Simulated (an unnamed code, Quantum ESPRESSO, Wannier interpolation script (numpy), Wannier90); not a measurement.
# HfCo: intrinsic Hall effects, part 2 of 3

Aim: the intrinsic anomalous Hall and Nernst conductivities of HfCo, and how far they are converged.

unnamed code; PBE, plane waves, spinors with spin–orbit coupling; Wannier interpolation.

So far. Step 2 (The state with spin–orbit coupling): The run ends ferromagnetic, in the typed pattern.

**4. Interpolation on dense meshes**

Level of this step: Wannier interpolation of PBE plane-wave DFT on spinors with spin-orbit coupling, norm-conserving fully relativistic potentials; rigid bands, intrinsic parts; majority spin along the axis (Wannier interpolation script (numpy)).

The Berry curvature peaks sharply where spin–orbit coupling splits states near the Fermi energy, so the sum is repeated on finer meshes, and a temperature smooths the occupation step.

A script picks the subspace from the projections, lowers the spread by a short descent, and takes spin and orbital operators from the orthonormalised projections. Pairs of states closer than 0.02 eV are damped in the spin and orbital sums (the key broadening serves the optics alone). Meshes are rounded to multiples of the Wannier mesh, and the results are averaged over the point group, which imposes its zeros and equalities. The tops of the windows are set anew from the energies on the Wannier mesh. The key l_leaves_out drops the listed p shells from the orbital operator. Vectors are given as (σ_yz, σ_zx, σ_xy). The axis is that of the majority spin, which the programs print as a positive magnetization (up less down electrons); the magnetic moment of electrons points against their spin, so papers that count along it give the other sign.

berry.in reads:

```
seed = w
model = projections
fermi_energy = 17.14191
temperature = 200
threads = 2
electrons = 13
moments = 0.000 -0.000 -0.048  0.000 -0.000 0.860
meshes = 16 16 16  36 36 36  56 56 56
reduce_mesh = true
outer_window = 8.71 55.46
frozen_window = 8.71 20.14
subspace_iterations = 15
spread_steps = 150
start = atomic
l_leaves_out = 2 5  # p shells of the metals
broadening = 0.1
plane = -0.0 -0.5 -0.5  0 1 0  0 0 1
plane_points = 61
node_window = 0.2
node_mesh = 14
tight_binding_limit = true
bands_file = bands.tsv
path = 0 0 0  0 0.5 0  0.5 0.5 0  0 0 0  0.5 0.5 0.5  0 0.5 0
check_window = 1.5
```

Run with:

```bash
python berry.py berry.in
```

Output:

```text
Wannier interpolation of Berry-phase quantities

 bands 86, functions 36, k-points 64 (4 4 4), neighbours 6
 states in the outer window: 60 to 68; frozen: 16 to 22
 subspace: Omega_I = 29.6528 A^2 after 15 iterations; least singular value of the projections 4.45e-02; spread descent 30 steps; share on the trial orbitals 0.9888
 total spread 47.7687 A^2
   n      centre (A)                     spread (A^2)
   1    1.5820    1.5820    1.5820     1.6910
   2    1.5820    1.5820    1.5820     1.6897
   3    1.5820    1.5820    1.5820     2.2570
   4    1.5820    1.5820    1.5820     2.2581
   5    1.5820    1.5820    1.5820     2.2575
   6    1.5820    1.5820    1.5820     2.2586
[...]
sums are averaged over 16 operations of the point group (8 with time reversal)
 Fermi level of the model for 13 electrons at 200 K: 17.0994 eV (-42 meV from the typed one)

 bands on the path within 1.5 eV of the Fermi level: miss against the run's own, r.m.s. 16.8 meV, largest 99 meV (988 levels)
 model ready after 8 s

 anomalous Hall conductivity at the Fermi level (S/cm)
   mesh            T = 0: yz          zx          xy    |  T: yz          zx          xy       seconds   points summed
   16   16   16          0.0         0.0       778.8  |         0.0         0.0       588.1       5.0      4096
   36   36   36          0.0         0.0       545.9  |         0.0         0.0       478.6       5.9      4800
   56   56   56          0.0         0.0      1296.6  |         0.0         0.0       360.3      21.8     18432
 mesh 16 16 16: spin Hall z:xy x:yz y:zx     587.3     619.1     387.1; orbital    2557.0    2648.6    2808.5; Nernst   0.000   0.000  -1.229
 mesh 36 36 36: spin Hall z:xy x:yz y:zx     454.8     665.8     592.7; orbital    2333.7    2455.2    2799.3; Nernst   0.000   0.000  -3.283
 mesh 56 56 56: spin Hall z:xy x:yz y:zx     482.2     556.2     475.1; orbital    2594.6    2697.8    2709.6; Nernst   0.000   0.000  -0.977
 without the off-diagonal position elements, mesh 36 36 36, at T:         0.0         0.0       486.7
 largest part removed by the averaging on the shifted mesh 16 16 16 (noise of model and mesh): ahc 88, shc 99, ohc 136

 at the Fermi level, T = 200 K: states below 13.000, density of states 1.557 /eV a cell
 anomalous Nernst conductivity yz zx xy (A/(m K)):     0.000     0.000    -0.977
 plasma energies xx yy zz (eV):    4.497    4.497    4.519
 spin moment of the model (muB):    0.000    0.000    0.849
 orbital moment about the atoms (muB):   0.0000   0.0000   0.0700
 spin Hall conductivity ((hbar/e) S/cm); rows current, columns field
   x         0.0        0.0        0.0
             0.0        0.0      556.2
             0.0     -475.1        0.0
   y         0.0        0.0     -556.2
             0.0        0.0        0.0
           475.1        0.0        0.0
   z         0.0      482.2        0.0
          -482.2        0.0        0.0
             0.0        0.0        0.0
 orbital (atom-centred) Hall conductivity ((hbar/e) S/cm); rows current, columns field
   x         0.0        0.0        0.0
             0.0        0.0     2697.8
             0.0    -2709.6        0.0
   y         0.0        0.0    -2697.8
             0.0        0.0        0.0
          2709.6        0.0        0.0
   z         0.0     2594.6        0.0
         -2594.6        0.0        0.0
             0.0        0.0        0.0
[...]
curvature map on 61 x 61 points: largest |Omega| x y z (A^2)        0.0      106.3      114.4

 touching points of neighbouring bands within 0.2 eV: 40 found (7 s; the search isn't exhaustive)
    k (fractional)              lower band  E-EF (eV)  Chern number
  -0.4892  -0.4892  -0.5000       15      -0.086 line or unresolved
   0.4892   0.4892   0.5000       15      -0.086 line or unresolved
   0.3111   0.3111   0.3015       13       0.028 line or unresolved
  -0.1336   0.0135   0.5000       14      -0.030 line or unresolved
   0.0135  -0.1336   0.5000       14      -0.030 line or unresolved
  -0.5000   0.0000  -0.1341       14      -0.031 line or unresolved
   0.0000  -0.5000  -0.1341       14      -0.031 line or unresolved
   0.4517   0.1492   0.0000       14       0.100 line or unresolved
   0.1492   0.4518   0.0000       14       0.099 line or unresolved
  -0.1420  -0.4613   0.0000       14       0.043 line or unresolved
  -0.4613  -0.1420   0.0000       14       0.043 line or unresolved
  -0.5000  -0.3786   0.1697       14       0.044 line or unresolved
  -0.3786   0.5000   0.1697       14       0.044 line or unresolved
   0.2734   0.2377   0.5000       14       0.068 line or unresolved
   0.2377   0.2734  -0.5000       14       0.068 line or unresolved
   0.5000   0.1759   0.3684       14       0.046 line or unresolved
   0.1759   0.5000   0.3684       14       0.046 line or unresolved
   0.1097   0.1007  -0.5000       14       0.100 line or unresolved
   0.0000  -0.5000   0.1341       14      -0.031 line or unresolved
  -0.5000   0.0000   0.1341       14      -0.031 line or unresolved
   0.0482   0.1312   0.5000       14       0.017 line or unresolved
   0.1312   0.0482   0.5000       14       0.017 line or unresolved
   0.4917  -0.4139   0.0000       12      -0.012 line or unresolved
  -0.4139   0.4917   0.0000       12      -0.012 line or unresolved
  -0.4892   0.4892   0.5000       15      -0.086 line or unresolved
   0.4892  -0.4892   0.5000       15      -0.086 line or unresolved
   0.4997  -0.0742  -0.5000       12      -0.011 line or unresolved
  -0.0742   0.4997  -0.5000       12      -0.011 line or unresolved
   0.1546  -0.4961  -0.5000       14      -0.037 line or unresolved
  -0.4961   0.1546  -0.5000       14      -0.037 line or unresolved
   0.0738   0.4991   0.5000       12      -0.009 line or unresolved
   0.4991   0.0738  -0.5000       12      -0.009 line or unresolved
   0.2426  -0.2676   0.5000       14       0.069 line or unresolved
  -0.2676   0.2426   0.5000       14       0.069 line or unresolved
   0.5000   0.1759  -0.3684       14       0.046 line or unresolved
   0.1759   0.5000  -0.3684       14       0.046 line or unresolved
   0.4971  -0.1572  -0.5000       14      -0.060 line or unresolved
  -0.1572   0.4971  -0.5000       14      -0.060 line or unresolved
  -0.1759   0.5000  -0.3684       14       0.046 line or unresolved
   0.5000  -0.1759  -0.3684       14       0.046 line or unresolved

 done after 55 s
```

The job ended after 56 s (2 threads of Arm Neoverse V2, shared host; peak memory 0.34 GiB).

Counting electrons on the dense mesh moves the Fermi energy by -42 meV from the typed one; the mesh and smearing of the self-consistent run and the miss of the model all enter. All sums of the script use the moved value.

The model follows the run's bands within 1.5 eV of the Fermi energy to 17 meV r.m.s. and 99 meV at worst, inside the 50 and 400 meV that were set as limits.

Wannier model against the run's bands. The electronic bands at the labelled points (eV, zero at the Fermi level of the self-consistent run; # counts the bands kept):

| point | #10 | #11 | #12 | #13 | #14 | #15 | #16 | #17 |
| --- | --- | --- | --- | --- | --- | --- | --- | --- |
| Γ | -1.34 | -1.29 | -1.25 | 0.66 | 0.66 | 1.30 | 1.30 | 5.11 |
| 0.47 of the way | -1.35 | -1.33 | -1.14 | 0.20 | 0.57 | 0.66 | 1.27 | 2.74 |
| X | -1.34 | -1.32 | -0.95 | -0.90 | -0.81 | -0.65 | 0.26 | 1.29 |
| 0.47 of the way | -1.63 | -1.62 | -1.37 | -1.16 | 0.04 | 0.64 | 0.69 | 1.46 |
| M | -1.07 | -0.16 | 0.10 | 0.14 | 0.20 | 0.93 | 0.97 | 1.38 |
| 0.47 of the way | -1.80 | -1.48 | -1.27 | 0.09 | 0.66 | 0.77 | 1.11 | 1.16 |
| Γ | -1.34 | -1.29 | -1.25 | 0.66 | 0.66 | 1.30 | 1.30 | 5.11 |
| 0.47 of the way | -1.92 | -1.84 | -1.83 | 0.63 | 0.63 | 1.18 | 1.19 | 1.96 |
| R | -2.05 | -1.96 | -1.90 | -1.59 | -1.58 | -0.13 | -0.13 | 4.54 |
| 0.47 of the way | -1.79 | -1.70 | -1.62 | -1.23 | -0.07 | 0.02 | 0.63 | 2.23 |
| X | -1.34 | -1.32 | -0.95 | -0.90 | -0.81 | -0.65 | 0.26 | 1.29 |

The same for DFT:

| point | #10 | #11 | #12 | #13 | #14 | #15 | #16 | #17 |
| --- | --- | --- | --- | --- | --- | --- | --- | --- |
| Γ | -1.34 | -1.29 | -1.25 | 0.66 | 0.66 | 1.30 | 1.30 | 5.04 |
| X | -1.34 | -1.32 | -0.95 | -0.90 | -0.81 | -0.65 | 0.26 | 1.29 |
| M | -1.07 | -0.16 | 0.10 | 0.14 | 0.19 | 0.93 | 0.97 | 1.38 |
| Γ | -1.34 | -1.29 | -1.25 | 0.66 | 0.66 | 1.30 | 1.30 | 5.04 |
| R | -2.05 | -1.96 | -1.90 | -1.59 | -1.58 | -0.13 | -0.13 | 4.50 |
| X | -1.34 | -1.32 | -0.95 | -0.90 | -0.81 | -0.65 | 0.26 | 1.29 |

On the meshes from coarse to fine the Hall conductivity along the spin axis at 200 K reads 588, 479 and 360 S/cm. The last step changes it by about 33 %, so the sum is not converged.

On the meshes from coarse to fine the spin Hall component z:xy at 200 K reads 587, 455 and 482 (hbar/e) S/cm. The last step changes it by about 6 %.

T = 200 K, mesh [56, 56, 56]. Table of anomalous Hall conductivity, xy by shift of the Fermi energy, zero at the neutral filling:

shift of the Fermi energy (eV), anomalous Hall conductivity, xy (S/cm) and a bar from the least value:
```
    -1.50        -43 #####################
    -1.35       -555 #############
    -1.20      -1362 
    -1.05       -744 ##########
    -0.95       -509 ##############
    -0.80       -423 ###############
    -0.65       -303 #################
    -0.50       -322 #################
    -0.35       -298 #################
    -0.20       -212 ###################
    -0.05        124 ########################
     0.00        360 ############################
     0.05        341 ############################
     0.20         81 #######################
     0.35        486 ##############################
     0.50        342 ############################
     0.65        336 ############################
     0.80        445 #############################
     0.95        482 ##############################
     1.05        226 ##########################
     1.20      -1120 ####
     1.35       -184 ###################
     1.50       -121 ####################
```

T = 200 K, mesh [56, 56, 56]. Table of spin Hall conductivity, z:xy by shift of the Fermi energy, zero at the neutral filling:

| shift of the Fermi energy (eV) | spin Hall conductivity, z:xy ((hbar/e) S/cm) |
| --- | --- |
| -1.50 | 137 |
| -1.35 | 257 |
| -1.20 | 538 |
| -1.05 | 422 |
| -0.95 | 287 |
| -0.80 | 249 |
| -0.65 | 267 |
| -0.50 | 237 |
| -0.35 | 237 |
| -0.20 | 267 |
| -0.05 | 382 |
| 0.00 | 482 |
| 0.05 | 470 |
| 0.20 | 368 |
| 0.35 | 414 |
| 0.50 | 333 |
| 0.65 | 140 |
| 0.80 | -259 |
| 0.95 | -506 |
| 1.05 | -646 |
| 1.20 | -651 |
| 1.35 | -501 |
| 1.50 | -488 |

The orbital current is built from atom-centred L of d and f shells and p of p-block atoms; its size, and at times its sign, hang on that choice and on the model.

T = 200 K, mesh [56, 56, 56]. Orbital Hall conductivity, z:xy against shift of the Fermi energy, zero at the neutral filling:

shift of the Fermi energy (eV), orbital Hall conductivity, z:xy ((hbar/e) S/cm) and a bar from the least value:
```
    -1.50       2588 ###########
    -1.40       2779 ################
    -1.30       2803 ################
    -1.20       2309 #####
    -1.10       2103 
    -1.00       2087 
    -0.90       2099 
    -0.80       2126 #
    -0.65       2184 ##
    -0.55       2255 ####
    -0.45       2329 ######
    -0.35       2429 ########
    -0.25       2551 ###########
    -0.15       2645 #############
    -0.05       2711 ##############
     0.00       2595 ############
     0.05       2334 ######
     0.15       2469 #########
     0.25       2609 ############
     0.35       2767 ################
     0.45       2939 ####################
     0.55       3097 #######################
     0.65       3189 #########################
     0.80       3350 #############################
     0.90       3396 ##############################
     1.00       3347 #############################
     1.10       3259 ###########################
     1.20       2976 ####################
     1.30       2924 ###################
     1.40       3087 #######################
     1.50       3332 #############################
```

Sign(Ω) log10(1 + |Ω|/Å²), Ω along z of the filled states over k along [0.0, 1.0, 0.0] and k along [0.0, 0.0, 1.0].

Values, 12 rows by 16 columns, each cell a mean:
```
-0.32  0.09  0.05  0.03  0.02  0.05 -0.10 -0.23 -0.23 -0.10  0.05  0.02  0.03  0.05  0.09 -0.32
 0.11  0.06  0.05  0.05  0.01 -0.08 -0.25 -0.17 -0.17 -0.25 -0.08  0.01  0.05  0.05  0.06  0.11
-0.03  0.00  0.04  0.02 -0.03 -0.07 -0.21 -0.13 -0.13 -0.21 -0.07 -0.03  0.02  0.04  0.00 -0.03
-0.05 -0.06 -0.06 -0.04 -0.04 -0.03 -0.02  0.00  0.00 -0.02 -0.03 -0.04 -0.04 -0.06 -0.06 -0.05
 0.09 -0.06 -0.28 -0.01 -0.01  0.00  0.00  0.00  0.00  0.00  0.00 -0.01 -0.01 -0.28 -0.06  0.09
 0.03 -0.01 -0.17  0.02  0.02  0.01  0.00  0.00  0.00  0.00  0.01  0.02  0.02 -0.17 -0.01  0.03
 0.03 -0.01 -0.17  0.02  0.02  0.01  0.00  0.00  0.00  0.00  0.01  0.02  0.02 -0.17 -0.01  0.03
 0.09 -0.06 -0.28 -0.01 -0.01  0.00  0.00  0.00  0.00  0.00  0.00 -0.01 -0.01 -0.28 -0.06  0.09
-0.05 -0.06 -0.06 -0.04 -0.04 -0.03 -0.02  0.00  0.00 -0.02 -0.03 -0.04 -0.04 -0.06 -0.06 -0.05
-0.03  0.00  0.04  0.02 -0.03 -0.07 -0.21 -0.13 -0.13 -0.21 -0.07 -0.03  0.02  0.04  0.00 -0.03
 0.11  0.06  0.05  0.05  0.01 -0.08 -0.25 -0.17 -0.17 -0.25 -0.08  0.01  0.05  0.05  0.06  0.11
-0.32  0.09  0.05  0.03  0.02  0.05 -0.10 -0.23 -0.23 -0.10  0.05  0.02  0.03  0.05  0.09 -0.32
```
Columns: k along [0.0, 1.0, 0.0] from -0.5 to 0.5; rows upwards: k along [0.0, 0.0, 1.0] from -0.5 to 0.5.

Touching points found near the Fermi energy:

| k1 | k2 | k3 | lower band of the model | E - EF (eV) | Chern number (0: line or unresolved) |
| --- | --- | --- | --- | --- | --- |
| -0.4892 | -0.4892 | -0.5 | 15 | -0.086 | 0 |
| 0.4892 | 0.4892 | 0.5 | 15 | -0.086 | 0 |
| 0.3111 | 0.3111 | 0.3015 | 13 | 0.028 | 0 |
| -0.1336 | 0.0135 | 0.5 | 14 | -0.03 | 0 |
| 0.0135 | -0.1336 | 0.5 | 14 | -0.03 | 0 |
| -0.5 | 0 | -0.1341 | 14 | -0.031 | 0 |
| 0 | -0.5 | -0.1341 | 14 | -0.031 | 0 |
| 0.4517 | 0.1492 | 0 | 14 | 0.1 | 0 |
| 0.1492 | 0.4518 | 0 | 14 | 0.099 | 0 |
| -0.142 | -0.4613 | 0 | 14 | 0.043 | 0 |
| -0.4613 | -0.142 | 0 | 14 | 0.043 | 0 |
| -0.5 | -0.3786 | 0.1697 | 14 | 0.044 | 0 |
| -0.3786 | 0.5 | 0.1697 | 14 | 0.044 | 0 |
| 0.2734 | 0.2377 | 0.5 | 14 | 0.068 | 0 |
| 0.2377 | 0.2734 | -0.5 | 14 | 0.068 | 0 |
| 0.5 | 0.1759 | 0.3684 | 14 | 0.046 | 0 |
| 0.1759 | 0.5 | 0.3684 | 14 | 0.046 | 0 |
| 0.1097 | 0.1007 | -0.5 | 14 | 0.1 | 0 |
| 0 | -0.5 | 0.1341 | 14 | -0.031 | 0 |
| -0.5 | 0 | 0.1341 | 14 | -0.031 | 0 |
| 0.0482 | 0.1312 | 0.5 | 14 | 0.017 | 0 |
| 0.1312 | 0.0482 | 0.5 | 14 | 0.017 | 0 |
| 0.4917 | -0.4139 | 0 | 12 | -0.012 | 0 |
| -0.4139 | 0.4917 | 0 | 12 | -0.012 | 0 |
| -0.4892 | 0.4892 | 0.5 | 15 | -0.086 | 0 |
| 0.4892 | -0.4892 | 0.5 | 15 | -0.086 | 0 |
| 0.4997 | -0.0742 | -0.5 | 12 | -0.011 | 0 |
| -0.0742 | 0.4997 | -0.5 | 12 | -0.011 | 0 |
| 0.1546 | -0.4961 | -0.5 | 14 | -0.037 | 0 |
| -0.4961 | 0.1546 | -0.5 | 14 | -0.037 | 0 |
| 0.0738 | 0.4991 | 0.5 | 12 | -0.009 | 0 |
| 0.4991 | 0.0738 | -0.5 | 12 | -0.009 | 0 |
| 0.2426 | -0.2676 | 0.5 | 14 | 0.069 | 0 |
| -0.2676 | 0.2426 | 0.5 | 14 | 0.069 | 0 |
| 0.5 | 0.1759 | -0.3684 | 14 | 0.046 | 0 |
| 0.1759 | 0.5 | -0.3684 | 14 | 0.046 | 0 |
| 0.4971 | -0.1572 | -0.5 | 14 | -0.06 | 0 |
| -0.1572 | 0.4971 | -0.5 | 14 | -0.06 | 0 |
| -0.1759 | 0.5 | -0.3684 | 14 | 0.046 | 0 |
| 0.5 | -0.1759 | -0.3684 | 14 | 0.046 | 0 |

Lorentzian half width 0.1 eV; sound only where both levels lie in the frozen window. Interband conductivity against photon energy:

| photon energy (eV) | Re xx = Re yy (S/cm) | Re zz (S/cm) | Re xy (S/cm) | Im xy (S/cm) |
| --- | --- | --- | --- | --- |
| 0.0000 | 1636 | 1655 | 45 | 0 |
| 0.2500 | 2348 | 2163 | -157 | 153 |
| 0.5000 | 2862 | 2843 | -346 | -96 |
| 0.7500 | 3498 | 3252 | -144 | -329 |
| 1.0000 | 3853 | 3794 | 137 | -279 |
| 1.2500 | 3482 | 3514 | 213 | -97 |
| 1.5000 | 3960 | 3963 | 121 | 41 |
| 1.7500 | 4598 | 4586 | 111 | 67 |
| 2.0000 | 5031 | 5052 | 23 | 113 |
| 2.2500 | 5806 | 5850 | -26 | 56 |
| 2.5000 | 6450 | 6424 | -13 | 50 |
| 2.7500 | 6296 | 6254 | -20 | 94 |
| 3.0000 | 6211 | 6249 | -171 | 92 |
| 3.2500 | 6295 | 6268 | -176 | -45 |
| 3.5000 | 7126 | 7127 | -88 | -122 |
| 3.7500 | 6613 | 6616 | -2 | -100 |
| 4.0000 | 6058 | 6092 | -22 | -20 |
| 4.2500 | 6209 | 6243 | -54 | -97 |
| 4.5000 | 7247 | 7203 | 2 | -89 |
| 4.7500 | 8210 | 8225 | 75 | -134 |
| 5.0000 | 8289 | 8305 | 104 | 16 |
| 5.2500 | 7935 | 7939 | -16 | 37 |
| 5.5000 | 8264 | 8264 | -24 | -30 |
| 5.7500 | 7500 | 7466 | 38 | -18 |
| 6.0000 | 6810 | 6832 | -56 | -12 |

**5. A second gauge**

The Hall conductivity doesn't hang on the choice of functions if both span the same states, so a second set is a check.

berry.in reads:

```
seed = w
model = tb_file
fermi_energy = 17.14191
temperature = 200
threads = 2
electrons = 13
moments = 0.000 -0.000 -0.048  0.000 -0.000 0.860
meshes = 16 16 16  36 36 36
all_quantities = false
reduce_mesh = true
bands_file = bands.tsv
path = 0 0 0  0 0.5 0  0.5 0.5 0  0 0 0  0.5 0.5 0.5  0 0.5 0
check_window = 1.5
```

Run with:

```bash
python berry.py berry.in
```

Output:

```text
Wannier interpolation of Berry-phase quantities

 model read from w_tb: 36 functions, 125 lattice vectors, mesh 4 4 4
 total spread 35.3599 A^2
   n      centre (A)                     spread (A^2)
   1    1.5820    0.7115    1.5820     1.1984
   2    1.5820    0.7081    1.5820     1.1954
   3    1.5820    1.5820    0.7115     1.1984
   4    1.5820    1.5821    0.7081     1.1954
   5    0.7115    1.5820    1.5820     1.1984
   6    0.7081    1.5820    1.5820     1.1954
[...]
sums are averaged over 16 operations of the point group (8 with time reversal)
 Fermi level of the model for 13 electrons at 200 K: 17.0979 eV (-44 meV from the typed one)

 bands on the path within 1.5 eV of the Fermi level: miss against the run's own, r.m.s. 18.3 meV, largest 96 meV (986 levels)
 model ready after 2 s

 anomalous Hall conductivity at the Fermi level (S/cm)
   mesh            T = 0: yz          zx          xy    |  T: yz          zx          xy       seconds   points summed
   16   16   16          0.0         0.0       589.5  |         0.0         0.0       394.1       1.9      4096
   36   36   36          0.0         0.0       169.9  |         0.0         0.0       226.0       2.2      4800
 largest part removed by the averaging on the shifted mesh 16 16 16 (noise of model and mesh): ahc 36

 at the Fermi level, T = 200 K: states below 13.021, density of states 1.639 /eV a cell
 anomalous Nernst conductivity yz zx xy (A/(m K)):     0.000     0.000     0.159

[...]
done after 6 s
```

Wall time 6.8 s (2 threads); peak memory 0.28 GiB.

This step gave:

- miss along the path near the Fermi energy, r.m.s.: 0.01830 eV
- total spread: 35.36 Å²

On the same mesh the Hall value goes from 479 to 226 S/cm, a change of 53 %, on a mesh that isn't converged, so noise and choice aren't told apart. The Nernst value goes from -3.3 to 0.16 A/(m K).

(Continued in part 3 of 3.)

[Logs and program files are shortened in this print: banners, set-up blocks, solver, clock and traceback lines can be left out without a mark of their own.]

[Logs are printed without paths, hosts, clocks, repeated set-up lines and the standing remarks that a program may print on its own settings, such as how far it seeks lower states.]

[Hosts, paths, dates, database ids (printed as entryN), source tags and the programs' standing remarks are cut or masked in the printed files.]

[Where a cell is said to come from a database of computed structures, the database is the Materials Project.]

[Lattice constants of own cells that a recipe calls measured were typed without a cited source.]

[This study's Quantum ESPRESSO runs used version 7.5.]
